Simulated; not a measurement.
**SiO2 (Quartz): a many-body input that goes wrong, and its mend**

A first try at the G0W0 gap of SiO2 (Quartz), what the program said, and an input that works.

Program: an electronic-structure code. Level of theory: G0W0 on HSE06, plane waves, PAW. Results are calculated unless marked as measured.

In doubt: masses and optical values from hybrid runs of this build are listed as unsure, which bears on the screening that GW takes from such a start.

### 1. The starting structure

The structure is trigonal, space group P3_121 (No. 152). The conventional cell has a = 4.916 Å, b = 4.916 Å, c = 5.409 Å, α = 90.00°, β = 90.00°, γ = 120.00°. Nearest to Si lie 4 O at 1.61 Å. O has 2 Si at 1.61 Å nearest. Farther neighbours and most contacts between anions are not listed.

The cell and positions come from the Crystallography Open Database and are kept as given unless a step says otherwise. The default PAW set here is soft_2. Its files were made with PBE.

### 2. First try

input.yaml reads:

```yaml
crystal:
  lattice:
    - [4.9158, 0.0, 0.0]
    - [-2.4579, 4.2572076799, 0.0]
    - [0.0, 0.0, 5.4091]
  atoms:
    - { symbol: Si, position: [0.5303, 0.0, 0.3333333333] }
    - { symbol: Si, position: [0.0, 0.5303, 0.6666666667] }
    - { symbol: Si, position: [0.4697, 0.4697, 0.0] }
    - { symbol: O, position: [0.1462, 0.4142, 0.881] }
    - { symbol: O, position: [0.5858, 0.732, 0.2143333333] }
    - { symbol: O, position: [0.268, 0.8538, 0.5476666667] }
    - { symbol: O, position: [0.4142, 0.1462, 0.119] }
    - { symbol: O, position: [0.732, 0.5858, 0.7856666667] }
    - { symbol: O, position: [0.8538, 0.268, 0.4523333333] }
kpoints:
  mp_grid: { grid: [6, 6, 2] }
hamiltonian:
  xc: lda
scf:
  occupations: { method: fixed }
magnetization:
  noncollinear: true
  spin_orbit: true
gw:
  n_empty_bands: 119
  ecut_chi: 60
  qp_bands: [v3, c3]
  qp_kpoints: band_edges
  screening: { model: contour_deformation }
```

Command:

```bash
> dft run input.yaml --threads 3 --pin off --max-ram 92160MiB --backend cpu --events-out ev --progress --plain --runs-dir out
```

Numbers of over 12 decimals in the logs are rounded to 6 here.

Output:

```text
Error: gw: with magnetization.noncollinear: true — the χ₀/Σ pipeline is wired for the unpolarised channel only — spinor oscillator elements and the per-channel sum are not implemented; use an unpolarised deck
```

Wall time 0.05 s (3 threads of AMD EPYC 7R13 (Zen 3), shared host); peak memory 0.039 GiB.

**What went wrong?**

The input was rejected at the start.

The program's message: “Error: gw: with magnetization.noncollinear: true — the χ₀/Σ pipeline is wired for the unpolarised channel only — spinor oscillator elements and the per-channel sum are not implemented; use an unpolari …”

The fault: spin-orbit coupling. The physics allows it, but this program's G0W0 has no spinor form; spin-orbit coupling is taken from a separate density-functional step.

### 3. A better input

G0W0 replaces the xc potential by the self-energy, built once from these orbitals. Only a window of levels is corrected, while the sums run over the empty bands that the input names.

input.yaml: that of step 2 with these lines changed.

```diff
@@ -16,13 +16,10 @@
 kpoints:
-  mp_grid: { grid: [6, 6, 2] }
+  mp_grid: { grid: [6, 6, 4] }
 hamiltonian:
-  xc: lda
+  xc: hse06
 scf:
   occupations: { method: fixed }
-magnetization:
-  noncollinear: true
-  spin_orbit: true
 gw:
-  n_empty_bands: 119
-  ecut_chi: 60
+  n_empty_bands: 257
+  ecut_chi: 100
   qp_bands: [v3, c3]
```

Command:

```bash
> dft run input.yaml --threads 3 --pin off --max-ram 92160MiB --backend cuda --events-out ev --progress --plain --runs-dir out --devices 1 --max-vram 13GiB
```

Output:

```text
GPUs: using 1 of 1 available (devices: 1).
[...]
davidson cushion auto → on  (no smearing: the cushion is to keep the highest requested band from converging to the state above it; pin scf.eigensolver.cushion to override)
device memory: the entry about to start is reckoned to put 1.4 GiB on a device that reports 59.7 GiB free (of which the cap on the GPU budget leaves the run 13.0 GiB)
GPU FFT provider: cuFFT
GPU libraries: cuBLAS 13.8.2, cuFFT 12.4.0, cuSOLVER 12.3.4
Crystal: 9 atoms, lattice volume = 113.199 Å³
Basis set: ecut = 420 eV, 2209 PW (Γ)
Bands: 33, of which v1, the nominal top of the filled ones, is band 24 counted from 1 (23 counted from 0)
Symmetry: 6 space group operations
[...]
k-points: 24 of 144 (time reversal used)
[...]
GPU buffer pool allocated for 51840 grid points (all kernels)
GPU transforms: local potential and band sums: pruned to the plane-wave sphere, on 36×36×40
[...]
ik  band        ε_KS         Σx   Σc(E_QP)       V_xc       Z   E_QP_lin       E_QP  E_QP is
     0    22      0.4649   -26.4499     3.8550   -21.7327  0.8361    -0.4016    -0.3973  root
     0    23      0.8683   -26.3689     3.7985   -21.7380  0.8374     0.0320     0.0359  root
     0    24      0.8683   -26.3689     3.7985   -21.7380  0.8374     0.0320     0.0359  root
     0    25      9.0254    -7.1888    -3.1498   -11.2811  0.8896     9.9711     9.9679  root
     0    26     12.4612    -6.0943    -3.4869   -10.7523  0.8825    13.6381    13.6323  root
     0    27     12.4612    -6.0943    -3.4869   -10.7523  0.8825    13.6381    13.6323  root
     1    22      0.6257   -26.5439     3.8490   -21.8514  0.8364    -0.2218    -0.2177  root
     1    23      0.9507   -26.5957     3.8303   -21.9478  0.8369     0.1293     0.1331  root
[...]
22    24      0.9850   -26.6166     3.8160   -21.9909  0.8373     0.1716     0.1753  root
    22    25     12.2130    -9.0977    -3.6070   -14.1496  0.8737    13.6672    13.6579  root
    22    26     12.3598    -6.3731    -3.2828   -10.7124  0.8831    13.4210    13.4162  root
    22    27     12.7812    -7.7772    -3.3471   -12.3948  0.8765    14.0588    14.0516  root
[key lines of the parts left out:]
Free energy (F): -5323.250994 eV
Fermi energy:    1.194887 eV
```

Wall time 2.1 min (1 × NVIDIA H100 80GB HBM3 (shared by 6 runs) with 3 threads); peak memory 2.4 GiB; 3 min of CPU time.

In the SCF lines HF is the Harris–Foulkes energy and dr2 the Hartree energy of the density residual, in eV; the loop may stop once dr2 is under the threshold and the program's other checks hold. Hψ counts applications of the Hamiltonian.

This step gave:

- bands summed: 281
- RPA ε∞ on this mesh (eigenvalues): 2.115, 2.115, 2.138
- plane waves in the screening matrix: 243
- q-points in the mesh: 144
- G0W0 gap on the mesh: 9.550 eV
- k of the valence top: 0.3333, 0.3333, 0
- k of the conduction bottom: 0, 0, 0
- starting gap on the mesh: 7.831 eV
- Z at the valence top: 0.8376
- Z at the conduction bottom: 0.8896
- least direct G0W0 gap on the computed points: 9.932 eV

The gap on the mesh goes from 7.83 eV to 9.55 eV, a correction of +1.72 eV. Between the two edge states, bare exchange in place of the xc potential would open the gap by 8.69 eV, and correlation takes back 6.97 eV.

### 4. What came out

```json
{"first try": "refused after 0.05 s", "better run": "G0W0 gap on the mesh 9.55 eV (6×6×4 mesh, 257 empty bands, screening to 100 eV)"}
```

**Reading.** The second run differs in: start, mesh, empty bands and screening cutoff (eV). Bands and cutoff are finite, so the gap is not at the basis limit. The miss can reach some tenths of an eV and take either sign; the mesh is an error of its own.

[Paths, hosts, dates, memory and timing lines, banners, echoed tables and standing remarks are left out of the program output.]

[Logs are printed without paths, hosts, clocks, repeated set-up lines and the standing remarks that a program may print on its own settings, such as how far it seeks lower states.]

[Runs of the session that timed out or met a known fault of the program may be left out.]

[Cells called generated may have been cut or substituted from an entry of the Crystallography Open Database or the Materials Project.]

[Hosts, paths, dates, database ids (printed as entryN), source tags and the programs' standing remarks are cut or masked in the printed files.]
